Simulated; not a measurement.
Records of electronic-structure calculations.

```yaml
crystal:
  lattice:
    - [-6.43854, 6.43854, 3.196451]
    - [6.43854, -6.43854, 3.196451]
    - [6.43854, 6.43854, -3.196451]
  atoms:
    - { symbol: La, position: [0.0826425, 0.2211875, 0.30383] }
    - { symbol: La, position: [0.9173575, 0.7788125, 0.69617] }
    - { symbol: La, position: [0.5826425, 0.2788125, 0.861455] }
    - { symbol: La, position: [0.4173575, 0.7211875, 0.138545] }
    - { symbol: La, position: [0.7788125, 0.0826425, 0.861455] }
    - { symbol: La, position: [0.2211875, 0.9173575, 0.138545] }
    - { symbol: La, position: [0.7211875, 0.5826425, 0.30383] }
    - { symbol: La, position: [0.2788125, 0.4173575, 0.69617] }
    - { symbol: La, position: [0.75, 0.25, 0.5] }
    - { symbol: La, position: [0.25, 0.75, 0.5] }
    - { symbol: Tl, position: [0.1633855, 0.6633855, 0.826771] }
    - { symbol: Tl, position: [0.8366145, 0.3366145, 0.173229] }
    - { symbol: Tl, position: [0.6633855, 0.8366145, 0.5] }
    - { symbol: Tl, position: [0.3366145, 0.1633855, 0.5] }
    - { symbol: Tl, position: [0.75, 0.75, 0.0] }
    - { symbol: Tl, position: [0.25, 0.25, 0.0] }
basis:
  ecutwfc: 420
  xc_grid: 2
hamiltonian:
  xc: pbesol
  pseudopotentials: { kind: paw, paw: { folder: soft_1 }, xc_functional: pbe }
kpoints:
  mp_grid: { grid: [7, 7, 7] }
scf:
  occupations: { method: fermi_dirac, width: 0.05 }
  max_iter: 150
output:
  forces: true
  stress: true
relax:
  f_tol: 0.01
  max_steps: 60
  cell: {}
checkpoint:
  write: "../pbesol.run"
  compress: false
  write_wavefunctions: false
  write_every: 100000
# title: La5Tl3 (I4/mcm) as a reference phase
# method: plane-wave PAW DFT, PBEsol; relaxation of a reference phase for chemical potentials; PAW set soft_1
# program: unnamed code
# settings: cutoff 420 eV, 7×7×7 k-mesh, smearing width 0.05 eV, PAW set soft 1
# cost: 1 run, 4.8 min in all on 4 threads of Arm Neoverse V1, shared host (the runs of this entry)
# formation energy from La (dhcp) and Tl (hcp): -0.382 eV/atom
# volume per atom, start and end: 33.13 and 31.31 Å³
# cell vectors at the end, lengths: 9.487, 9.487, 9.487 Å
```

Wall times in the study that this comes from, which may hold more runs than are used here (cell relaxation, PBEsol, cutoff 420 eV):

| formula | atoms | k-mesh | hardware | wall time |
| --- | --- | --- | --- | --- |
| La | 4 | 12×12×4 | 2 threads of Arm Neoverse V2, shared host | 59 s |
| Tl | 2 | 13×13×7 | 2 threads of Arm Neoverse V2, overloaded host | 18 s |

[Logs are printed without paths, hosts, clocks, repeated set-up lines and the standing remarks that a program may print on its own settings, such as how far it seeks lower states.]

[Hosts, paths, dates, database ids (printed as entryN), source tags and the programs' standing remarks are cut or masked in the printed files.]
